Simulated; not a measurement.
# Lattice dynamics of CuCl (Nantokite, F-43m), part 2 of 2

Aim: the vibrations of CuCl (Nantokite, F-43m), their spectra, and whether the structure is stable.

DFT PBE, scalar-relativistic, plane waves, PAW.

So far. Step 3 (Tight relaxation): The forces vanish by symmetry and the pressure is 0.003 GPa, within the tolerances set. The cell now holds 19.95 Å³/atom. The relaxed cell has a = 5.424 Å (conventional setting).

The database entry behind the starting cell differs from later determinations by our own check (0.1 to 0.3 % short, probably kX units), so it need not match the best structure at ambient conditions.

### Step 4. Linear response at the zone centre

The zone centre comes first: it holds the modes that light can see, as far as symmetry allows. The response to a homogeneous field gives the Born charges and the dielectric tensor.

The input, input.yaml:

```yaml
crystal:
  lattice:
    - [0.0, 2.7119607883, 2.7119607883]
    - [2.7119607883, 0.0, 2.7119607883]
    - [2.7119607883, 2.7119607883, 0.0]
  atoms:
    - { symbol: Cu, position: [0.0, 0.0, 0.0] }
    - { symbol: Cl, position: [0.25, 0.25, 0.25] }
kpoints:
  mp_grid: { grid: [12, 12, 12] }
hamiltonian:
  xc: pbe
scf:
  occupations: { method: fixed }
output:
  eigenvalues: true
phonons:
  method: dfpt
  dielectric: true
  rigid_motions: translations
```

Run with:

```bash
dft run input.yaml --threads 4 --pin off --max-ram 7168MiB --backend cpu --events-out ev --progress --plain --runs-dir out
```

Numbers of over 12 decimals in the logs are rounded to 6 here.

What it wrote:

```text
[...]
Crystal: 2 atoms, lattice volume = 39.891 Å³
Basis set: ecut = 420 eV, 749 PW (Γ), exchange–correlation on 54×54×54 points (8 copies of the dense FFT grid, shifted against one another)
Bands: 17, of which v1, the nominal top of the filled ones, is band 13 counted from 1 (12 counted from 0)
Symmetry: 24 space group operations
k-points: 280 of 1728 (irreducible under 4 space group operations, time reversal used)
[...]
SCF iter   1: F=—  HF=-7705.430578 eV  |F-HF|=—  |Δ(HF+E_count)|=         —  Δρ=5.04e-4  dr2=4.19e-5  ethr=1.77e-3  ⟨swp⟩=5.0  Hψ=21115  notcnv=0  defer=551
[...]
SCF iter   9: F=-7705.430862 eV  HF=-7705.430862 eV  |F-HF|=1.27e-11  |Δ(HF+E_count)|=  1.91e-11  Δρ=3.08e-7  dr2=1.96e-11  ethr=1.00e-12  ⟨swp⟩=6.7  Hψ=24294  notcnv=0
SCF 1 converged in 9 iterations: F = -7705.430862 eV  dr2 = 1.96e-11
[...]
NSCF: frozen V_eff on 1 k-points
DFPT response loops at Γ: preconditioner auto → none (the input reference at scf.mixing.eps_inf says where Resta's filter doesn't serve); β = 0.50; Broyden in place of MSR1
── the response to a field inside a basis, on 12×12×12 k-points: an SCF that follows is theirs, and a resumed run solves both again ──
Bands: 14, of which v1, the nominal top of the filled ones, is band 13 counted from 1 (12 counted from 0)
k-points: 182 of 1728 (irreducible under 6 space group operations, time reversal used)
[...]
Eigensolver: Dense (182 Hₖ)
SCF iter   1: F=—  HF=-7705.430637 eV  |F-HF|=—  |Δ(HF+E_count)|=         —  Δρ=2.41e-4  dr2=5.96e-6  ethr=1.00e-1
[...]
SCF iter   4: F=-7705.430641 eV  HF=-7705.430641 eV  |F-HF|=2.06e-8  |Δ(HF+E_count)|=   1.19e-5  Δρ=2.03e-5  dr2=6.06e-8  ethr=2.29e-8
SCF 1 converged in 4 iterations: F = -7705.430641 eV  dr2 = 6.06e-8
[...]
SCF converged after 9 iterations
Free energy (F): -7705.430862 eV
[...]
Internal energy: -7705.430862 eV  (E = F + TS)
E sigma→0 (E₀):  -7705.430862 eV
Fermi energy:    7.280437 eV
[...]
--- Band table (eV; the first three rows and the last of 280) ---
  k-point 0: bands = [... 9 lower, 5.8167, 7.2804, 7.2804, 7.2804, 7.8073, 13.9318, 13.9318, 13.9318]
  k-point 1: bands = [... 9 lower, 5.8121, 7.0684, 7.2479, 7.2479, 8.1591, 13.7602, 14.0256, 14.0256]
  k-point 2: bands = [... 9 lower, 5.8048, 6.7605, 7.1578, 7.1578, 8.8046, 13.4380, 14.2455, 14.2455]
  k-point 279: bands = [... 9 lower, 5.7263, 5.9882, 6.1826, 6.5097, 12.3193, 12.4404, 14.6527, 15.0488]
--- Phonons (Γ-DFPT): 2 representative perturbations + reference, on 280 of 1728 k-points (Σ response iterations 6) ---
  k mesh reduced under 4 symmetry operations, with k and −k counted as one. Each operation leaves every solved perturbation unchanged. A smaller set is not considered because the run solves the response to a homogeneous field
  ASR residual: 1.546e-4 → 0.000e0 eV/Å²; symmetrization residual: 1.509e-6 eV/Å²
  ASR residual per site (eV/Å²): 1.55e-4 9.57e-5
  Γ frequencies (cm⁻¹): 0.00 0.00 0.00 131.33 131.33 131.33
  ε∞ (high-frequency dielectric tensor):
        5.269063    -0.000000    -0.000000
       -0.000000     5.269063     0.000000
       -0.000000     0.000000     5.269063
  ε⁰ (static dielectric tensor: ions relaxed, cell fixed):
        9.329217     0.000000    -0.000000
        0.000000     9.329217     0.000000
       -0.000000     0.000000     9.329217
  ε⁰ − ε∞ (ionic part):
        4.060155     0.000000    -0.000000
        0.000000     4.060155     0.000000
       -0.000000     0.000000     4.060155
  softest optical mode at Γ: 131.33 cm⁻¹; the repairs (sum rule, projections) moved no ω² at Γ by more than (0.90 cm⁻¹)²
  Born effective charges Z* (e; rows j = field, columns β = displacement):
    site 0:
         1.13663    0.00000   -0.00000
         0.00000    1.13663    0.00000
        -0.00000    0.00000    1.13663
    site 1:
        -1.13663   -0.00000    0.00000
        -0.00000   -1.13663   -0.00000
         0.00000   -0.00000   -1.13663
  Z* charge neutrality: 2.725e-5 e pre-enforcement
  solved inside a basis spanned on kpoints, on 12×12×12 k-points, its susceptibility summed on 16×16×16: ε∞ is read to err by 1.4e-2, Z* by 1.9e-2 e (field_mesh: kpoints solves on kpoints); Z* is corrected for what the basis lacks
  optical modes at Γ without the LO–TO term, one row a degenerate level:
      ω (cm⁻¹)  modes    IR ((D/Å)²/amu)
        131.33      3             3.9295
  optical modes at Γ + LO–TO along q̂ = [1.0000, 0.0000, 0.0000]:
      ω (cm⁻¹)  modes    IR ((D/Å)²/amu)
        131.33      2             2.6196
        174.76      1             1.3098
  optical modes at Γ + LO–TO along q̂ = [0.0000, 1.0000, 0.0000]:
      ω (cm⁻¹)  modes    IR ((D/Å)²/amu)
        131.33      2             2.6196
        174.76      1             1.3098
  optical modes at Γ + LO–TO along q̂ = [0.0000, 0.0000, 1.0000]:
      ω (cm⁻¹)  modes    IR ((D/Å)²/amu)
        131.33      2             2.6196
        174.76      1             1.3098
```

Wall time 40 s (4 threads of Arm Neoverse V1, shared host); peak memory 0.94 GiB.

Numbers from this step:

| Item | Value |
| --- | --- |
| sum-rule residual before enforcement | 1.55e-4 eV/Å² |
| miss of the charge sum rule | 2.73e-5 e |
| estimated error of the dielectric tensor | 0.01412 |
| estimated error of the Born charges | 0.01934 e |
| point group | -43m |
| highest optical mode at the zone centre (no LO-TO term) | 131.3 cm⁻¹ |
| lowest optical zone-centre mode | 131.3 cm⁻¹ |
| mean high-frequency dielectric constant | 5.269 |
| largest Born charge (third of the trace) | 1.137 e |
| mean static dielectric constant | 9.329 |
| top of the zone-centre spectrum with the field | 174.8 cm⁻¹ |

Without the LO-TO term. Patterns of degenerate modes are one choice out of their space. The modes at Γ (shares of kinetic energy by element, %):

```csv
mode,frequency (cm⁻¹),symmetry,Cu %,Cl %
1,0.0,acoustic,64,36
2,0.0,acoustic,64,36
3,0.0,acoustic,64,36
4,131.3,T2,36,64
5,131.3,T2,36,64
6,131.3,T2,36,64
```

Displacements in mode 4 (131.3 cm⁻¹), the largest set to 1:
```
Cu1 -0.56  0.00  0.00
Cl2  1.00  0.00  0.00
```

Optical modes at the zone centre, without and with the macroscopic field of the longitudinal modes; each column is sorted by frequency, so a row need not hold one and the same mode. Modes with and without the field, by row:

```csv
rank among optical modes,no field (cm⁻¹),"q along (1, 0, 0) (cm⁻¹)"
1,131.3,131.3
2,131.3,131.3
3,131.3,174.8
```

Born charge (rows field, columns displacement) (e), principal values of the symmetric part by kind of site:

```csv
atom,atoms with these values,low,middle,high,mean
Cu1,1,1.14,1.14,1.14,1.14
Cl2,1,-1.14,-1.14,-1.14,-1.14
```

In full for Cl2:

```
-1.14  0.00  0.00
 0.00 -1.14  0.00
 0.00  0.00 -1.14
```

High-frequency dielectric tensor:

```
5.27 0.00 0.00
0.00 5.27 0.00
0.00 0.00 5.27
```

Static dielectric tensor (ions relaxed, fixed cell):

```
9.33 0.00 0.00
0.00 9.33 0.00
0.00 0.00 9.33
```

Transverse modes. Infrared lines, with heights relative to the strongest:

```csv
position (cm⁻¹),label,relative intensity
131,T2,100
```

Before it was imposed, the acoustic sum rule was missed by 1.5e-4 eV/Å² and the charge sum rule by 2.7e-5 e. Small misses are needed for a sound result but don't prove that mesh and cutoff are converged. The lowest optical mode is real, 131 cm⁻¹.

### Step 5. The dispersion

Stability and thermal properties need the whole zone. Linear response on a 4×4×4 q mesh gives force constants as far as a supercell of that size would, and the tensors from the zone-centre run are typed in so that the long-range dipole term is interpolated apart.

input.yaml, the sections that differ from step 4:

```yaml
phonons:
  method: dfpt
  qmesh: [4, 4, 4]
  temperatures: { t_max: 1000, t_step: 50 }
  qpath:
    path:
      - [[0.0, 0.0, 0.0], [-0.5, -0.5, 0.0], [-0.375, -0.375, 0.25]]
      - [[-0.375, 0.0, 0.375], [0.0, 0.0, 0.0], [0.0, 0.0, 0.5], [-0.5, -0.25, 0.25], [-0.5, -0.5, 0.0]]
    npoints: 10
  non_analytic_term:
    high_frequency_dielectric_tensor: [[5.2691, 0.0, 0.0], [0.0, 5.2691, 0.0], [0.0, 0.0, 5.2691]]
    born_effective_charges:
      - { species: Cu, tensor: [[1.1366, 0.0, 0.0], [0.0, 1.1366, 0.0], [0.0, 0.0, 1.1366]] }
      - { species: Cl, tensor: [[-1.1366, 0.0, 0.0], [0.0, -1.1366, 0.0], [0.0, 0.0, -1.1366]] }
    source: "zone-centre run at this cell"
# crystal, kpoints, hamiltonian, scf, output: as in step 4
```

What it wrote:

```text
Warning: phonons: the dynamical matrix that this run interpolates holds no multipole term above the dipole-dipole one, and a site of this crystal is no centre of inversion, so its interpolated transverse optical and acoustic branches and sound speeds can stay off near Gamma, and the density of states and the thermodynamics with them. What a run solves at a wave vector of phonons.qpoints, Gamma apart, where the deck admits one, is free of this, and under fd what a larger phonons.supercell samples
[...]
Crystal: 2 atoms, lattice volume = 39.891 Å³
Basis set: ecut = 420 eV, 749 PW (Γ), exchange–correlation on 54×54×54 points (8 copies of the dense FFT grid, shifted against one another)
Bands: 17, of which v1, the nominal top of the filled ones, is band 13 counted from 1 (12 counted from 0)
Symmetry: 24 space group operations
k-points: 72 of 1728 (time reversal used)
[...]
SCF iter   1: F=—  HF=-7705.430571 eV  |F-HF|=—  |Δ(HF+E_count)|=         —  Δρ=5.05e-4  dr2=4.22e-5  ethr=1.77e-3  ⟨swp⟩=5.0  Hψ=5407  notcnv=0  defer=140
[...]
SCF iter  10: F=-7705.430862 eV  HF=-7705.430862 eV  |F-HF|=1.82e-12  |Δ(HF+E_count)|=  1.82e-12  Δρ=1.40e-8  dr2=6.58e-14  ethr=1.00e-12  ⟨swp⟩=6.0  Hψ=6137  notcnv=0
SCF 1 converged in 10 iterations: F = -7705.430862 eV  dr2 = 6.58e-14
[...]
DFPT response loops at q = (0, 0, 0) (fractional): preconditioner auto → none (the input reference at scf.mixing.eps_inf says where Resta's filter doesn't serve); β = 0.50; Broyden in place of MSR1
[...]
SCF converged after 10 iterations
Free energy (F): -7705.430862 eV
[...]
Internal energy: -7705.430862 eV  (E = F + TS)
E sigma→0 (E₀):  -7705.430862 eV
Fermi energy:    7.280434 eV
[...]
--- Band table (eV; the first three rows and the last of 72) ---
  k-point 0: bands = [... 9 lower, 5.8167, 7.2804, 7.2804, 7.2804, 7.8073, 13.9318, 13.9318, 13.9318]
  k-point 1: bands = [... 9 lower, 5.8121, 7.0684, 7.2479, 7.2479, 8.1591, 13.7602, 14.0256, 14.0256]
  k-point 2: bands = [... 9 lower, 5.8048, 6.7605, 7.1578, 7.1578, 8.8046, 13.4380, 14.2455, 14.2455]
  k-point 71: bands = [... 9 lower, 5.7263, 5.9882, 6.1826, 6.5097, 12.3193, 12.4404, 14.6527, 15.0488]
--- Phonons (Γ-DFPT): 2 representative perturbations + reference (Σ response iterations 6) ---
  ASR residual: 1.064e-5 → 0.000e0 eV/Å²; symmetrization residual: 1.442e-6 eV/Å²
  ASR residual per site (eV/Å²): 1.06e-5 5.21e-6
  Γ frequencies (cm⁻¹): 0.00 0.00 0.00 131.33 131.33 131.33
--- Phonons (arbitrary-q DFPT): 8 irreducible q on the 4×4×4 mesh ---
  q = [0.0000, 0.0000, 0.0000] (star 1, of the zone-centre solve; hermiticity 2.00e-6, symmetrization 4.61e-12): -0.00 -0.00 0.00 131.33 131.33 131.33
  q = [0.0000, 0.0000, 0.2500] (star 8, 2 solved perturbations on 936 of 1728 k-point pairs; hermiticity 6.47e-7, symmetrization 1.06e-12): 28.56 28.56 84.51 152.67 152.67 207.86
[...]
q = [0.0000, 0.2500, 0.2500] (star 6, 4 solved perturbations in 1608 linear systems a pass and spin channel, the states on 510 of 1728 k-point pairs; hermiticity 1.58e-6, symmetrization 6.57e-13): 36.30 36.30 89.23 174.13 174.13 202.24
[...]
sum rule: each row above includes the acoustic sum rule's correction from the zone centre's row sums; it moved no ω² by more than (0.21 cm⁻¹)²
  mesh force constants: q→R imaginary residual 1.42e-18; ASR residual 1.064e-5 → 0.000e0 eV/Å²; symmetrization residual 1.332e-15 eV/Å²
  interpolated dispersion: 63 rows × 6 modes
  density of states and harmonic sums: on the 20×20×20 q-mesh, interpolated from the force constants of a 4×4×4 supercell (with the dipole–dipole term of supplied tensors)
  largest difference from the sums on the solved wave vectors: F 1.22e-2 eV, S 1.62e-5 and C_V 4.00e-6 eV/K
  zero-point energy: 0.047436 eV/cell   skipped modes (ω ≤ 0): 3   left out of the sums: 6.25e-5 of the cell's modes: C_V's classical limit lies that fraction below 3 k_B per atom; for a crystal, a wire or a layer, F and S can be off by more, and a phonons.interpolated_qmesh denser along its periods is the remedy for the sampling
```

It took 4.3 min on 4 threads; peak memory 2.7 GiB.

Numbers from this step:

```
sum-rule residual before enforcement                       : 1.06e-5 eV/Å²
lowest frequency on the path                               : 0 cm⁻¹
highest frequency on the path or at a solved wavevector    : 240.0 cm⁻¹
mean frequency                                             : 127.5 cm⁻¹
Debye temperature (second moment)                          : 275 K
logarithmic mean frequency                                 : 99.6 cm⁻¹
lowest mode on the q mesh (acoustic modes at Γ apart)      : 28.56 cm⁻¹
zero-point energy per atom                                 : 23.72 meV
heat capacity at 300 K                                     : 23.94 J/(mol atoms K)
vibrational entropy at 300 K                               : 43.90 J/(mol atoms K)
edges of the widest gap between branches, on path and mesh : 110.3, 131.3 cm⁻¹
```

Frequencies (cm⁻¹) solved at each irreducible wavevector; negative means imaginary. Frequencies by wavevector, by row:

```csv
q in reciprocal lattice units,star,mode 1,mode 2,mode 3,mode 4,mode 5,mode 6
0 0 0,1,0,0,0,131.3,131.3,131.3
0 0 0.25,8,28.6,28.6,84.5,152.7,152.7,207.9
0 0 -0.5,4,33,33,100.6,169.8,169.8,240
0 0.25 0.25,6,36.3,36.3,89.2,174.1,174.1,202.2
0 0.25 -0.5,24,36.7,40.3,105.7,189,200.1,229.2
0 0.25 -0.25,12,34.2,41.9,101.4,171.4,199.6,223.2
0 -0.5 -0.5,3,36.7,36.7,109.4,204.9,204.9,229.7
0.25 -0.5 -0.25,6,34.6,43.7,110.3,208.2,216.3,220.1
```

Interpolated from a 4×4×4 q mesh, with the LO-TO term (at Γ the limit along the path; where Γ stands inside the path, tables give the limit on arrival). Phonon branches along the path, in cm⁻¹:

```csv
point,branch 1,branch 2,branch 3,branch 4,branch 5,branch 6
Γ,0,0,0,131,131,175
halfway,36,36,89,174,174,202
X,37,37,109,205,205,230
halfway,36,38,110,202,210,228
U,36,38,110,195,219,224
jump to K,36,38,110,195,219,224
halfway,30,44,89,158,180,211
Γ,0,0,0,131,131,175
halfway,29,29,84,153,153,208
L,33,33,101,170,170,240
halfway,36,40,106,185,198,234
W,35,44,110,208,216,220
halfway,35,40,110,207,209,227
X,37,37,109,205,205,230
```

The phonon branches as a text plot (rows in cm⁻¹):

```
    235 |                                      *********
    225 |         *************               *         *********
    215 |       **      *****  **            *          ******
    205 |      *    *****    **  *          *          * ********
    195 |    **  ***     **    *  **       *         ****
    185 |   *   *          **       *    **         * *
    175 |***   *             ** *    ****         ****
    165 |    **                * *            ****
    155 |   *                   * **        **
    145 |  *                     ****     **
    135 |**                         ******
    125 |
    115 |                                                ****
    105 |        **************                  ********    ****
     95 |       *              *             ****
     85 |      *                *           *
     75 |    **                  *         *
     65 |   *                     **      *
     55 |
     45 |  *                 *****  *    *             *******
     35 |    *******************  **         ********************
     25 | * *                   **  **  *  **
     15 |  *                      ****   **
      5 |**                          ****
         Γ           X  U|K            Γ         L        W     X
```

Tetrahedra on a 20×20×20 mesh, mean over bins of 2 cm-1. Interpolated from a 4×4×4 q mesh. Phonon density of states against wavenumber; read off at these points:

```csv
wavenumber (cm⁻¹),phonon density of states (1/cm⁻¹/cell)
1.0,1.0e-5
7.0,4.5e-4
13.0,0.00165
21.0,0.00567
27.0,0.0130
33.0,0.0635
35.0,0.231
39.0,0.193
47.0,6.2e-4
53.0,9.4e-4
59.0,0.00129
65.0,0.0019
73.0,0.0031
79.0,0.00461
85.0,0.00737
91.0,0.0124
99.0,0.0319
105.0,0.0542
109.0,0.0984
111.0,0.00854
117.0,0
125.0,0
131.0,6.0e-5
137.0,0.00326
143.0,0.00556
151.0,0.00919
157.0,0.0128
163.0,0.0178
169.0,0.0278
177.0,0.0357
183.0,0.0381
189.0,0.0403
195.0,0.0424
203.0,0.0461
209.0,0.0329
215.0,0.0315
221.0,0.022
227.0,0.0864
229.0,0.0466
235.0,0.0204
241.0,2.0e-5
```

Phonopy on the run's constants, 19x19x19 mesh, Gaussian sigma 2.0 cm-1. Interpolated from a 4×4×4 q mesh. Partial phonon density of states against wavenumber; read off at these points; values in 1/cm⁻¹/cell:

```csv
wavenumber (cm⁻¹),Cl,Cu
-5.0,0,0
0.0,2.9e-5,5.9e-5
5.0,1.3e-4,2.3e-4
10.0,3.3e-4,6.4e-4
15.0,8.5e-4,0.00182
20.0,0.00149,0.00358
25.0,0.00287,0.00795
30.0,0.00612,0.0229
35.0,0.0253,0.140
37.0,0.0281,0.168
40.0,0.0216,0.145
45.0,0.00309,0.0218
50.0,2.6e-4,7.2e-4
55.0,2.2e-4,6.0e-4
60.0,3.5e-4,0.00105
65.0,4.9e-4,0.00168
70.0,4.6e-4,0.00175
75.0,7.1e-4,0.00316
80.0,7.5e-4,0.00406
85.0,9.6e-4,0.00647
90.0,0.00119,0.0105
95.0,0.00143,0.0182
100.0,0.00180,0.0362
105.0,0.00147,0.0550
107.5,0.001,0.0650
110.0,4.2e-4,0.0468
115.0,5.3e-6,0.00143
120.0,0,0
125.0,0,0
130.0,2.5e-4,1.4e-4
135.0,0.00169,8.3e-4
140.0,0.00305,0.00133
145.0,0.00456,0.00178
150.0,0.00680,0.00236
155.0,0.00873,0.00269
160.0,0.0123,0.00339
165.0,0.0165,0.00407
170.0,0.0252,0.00566
175.0,0.0287,0.00595
180.0,0.0309,0.00602
185.0,0.0331,0.00587
190.0,0.0350,0.00564
195.0,0.0365,0.00528
200.0,0.0389,0.00508
203.1,0.0401,0.0049
205.0,0.0376,0.00439
210.0,0.0303,0.00291
215.0,0.0270,0.00227
220.0,0.0235,0.00141
225.0,0.0626,0.00234
226.6,0.0672,0.00244
230.0,0.0415,0.00165
235.0,0.0198,8.4e-4
240.0,0.00491,1.9e-4
245.0,4.7e-5,5.9e-7
250.0,0,0
```

Second derivatives of the energy by pair, one row for each kind of neighbour of each atom listed. Each entry sums the pair over the periodic images of the supercell that the q mesh stands for, and in a polar crystal it holds the long-range dipole part too. Force constants by pair, by row:

```csv
atom,neighbour,distance (Å),third of the trace (eV/Å²),along the pair's line (eV/Å²)
Cu1,itself,0,1.891,–
Cu1,Cl,2.349,-0.445,-1.586
Cu1,Cu,3.835,-0.0094,-0.1893
Cu1,Cl,4.497,-0.0054,0.0416
Cu1,Cu,5.424,-0.0065,-0.0294
Cu1,Cl,5.911,0.0226,0.0778
Cu1,Cu,6.643,-0.0069,-0.0324
Cu1,Cl,7.046,0.0031,0.0133
Cu1,Cl,7.046,-4.00e-4,0.0106
Cl2,itself,0,4.652,–
Cl2,Cu,2.349,-0.445,-1.586
Cl2,Cl,3.835,-0.2381,-0.6926
Cl2,Cu,4.497,-0.0054,0.0416
Cl2,Cl,5.424,0.0028,-0.0131
Cl2,Cu,5.911,0.0226,0.0778
Cl2,Cl,6.643,-0.0072,-0.0259
Cl2,Cu,7.046,0.0031,0.0133
Cl2,Cu,7.046,-4.00e-4,0.0106
```

Harmonic thermodynamic functions per atom, from the density of states. Interpolated from a 4×4×4 q mesh. Thermodynamic functions, by row:

```csv
T (K),F_vib (meV/atom),S (J/mol-atom/K),C_V (J/mol-atom/K)
0,23.72,0,0
50,21.66,9.699,11.28
100,13.89,19.93,18.28
200,-14.86,34.39,22.8
300,-55.72,43.9,23.94
400,-105,50.85,24.37
500,-160.6,56.31,24.57
600,-221.4,60.8,24.68
700,-286.4,64.61,24.75
800,-355.1,67.92,24.8
900,-427.1,70.84,24.83
1000,-501.9,73.46,24.85
```

Harmonic mean-square displacement, third of the trace. Interpolated from a 4×4×4 q mesh. Mean square displacements, by row:

```csv
T (K),Cu1 U_eq (Å²),Cl2 U_eq (Å²)
0,0.00519,0.00367
100,0.01897,0.0093
300,0.05526,0.02521
600,0.1102,0.04985
```

Symmetry leaves 8 wavevectors to solve. The lowest mode among them, the acoustic zeros apart, lies at q = (0, 0, 0.25) and is real, 28.6 cm⁻¹.

### Step 6. Results

```yaml
space_group_after_relaxation_within_0p01_a: F-43m
volume_per_atom: 19.9 Å³
gap_on_the_k_mesh: 0.527 eV
highest_optical_mode_at_the_zone_centre_no_lo_to_term: 131 cm⁻¹
top_of_the_zone_centre_spectrum_with_the_field: 175 cm⁻¹
lowest_optical_zone_centre_mode: 131 cm⁻¹
mean_high_frequency_dielectric_constant: 5.27
mean_static_dielectric_constant: 9.33
largest_born_charge_third_of_the_trace: 1.14 e
lowest_mode_on_the_q_mesh_acoustic_modes_at_gamma_apart: 28.6 cm⁻¹
highest_frequency_on_the_path_or_at_a_solved_wavevector: 240 cm⁻¹
zero_point_energy_per_atom: 23.7 meV
heat_capacity_at_300_k: 23.9 J/(mol atoms K)
vibrational_entropy_at_300_k: 43.9 J/(mol atoms K)
debye_temperature_second_moment: 275 K
imaginary_modes_on_the_4x4x4_q_mesh: none
```

What this shows: The structure is a minimum as far as tested: no mode is imaginary at the 8 irreducible wavevectors of the 4×4×4 mesh, and the softest away from the acoustic zeros lies at 29 cm⁻¹. Without the field, the optical modes at Γ form one degenerate level at 131 cm⁻¹. With the macroscopic field of the longitudinal modes the top of the zone-centre spectrum lies at 175 cm⁻¹, against 131 cm⁻¹ without it. Lattice motion raises the mean dielectric constant from 5.269 to 9.329. The strongest infrared line is at 131 cm⁻¹. On the path and the mesh, the widest gap between branches runs from 110 to 131 cm⁻¹. The program warns that the interpolation holds no quadrupole term, so branches close to Γ can be off in this crystal. These are harmonic frequencies at zero temperature: anharmonic shifts, linewidths and thermal expansion are left out.

[Logs are printed without paths, hosts, clocks, repeated set-up lines and the standing remarks that a program may print on its own settings, such as how far it seeks lower states.]

[Hosts, paths, dates, database ids (printed as entryN), source tags and the programs' standing remarks are cut or masked in the printed files.]
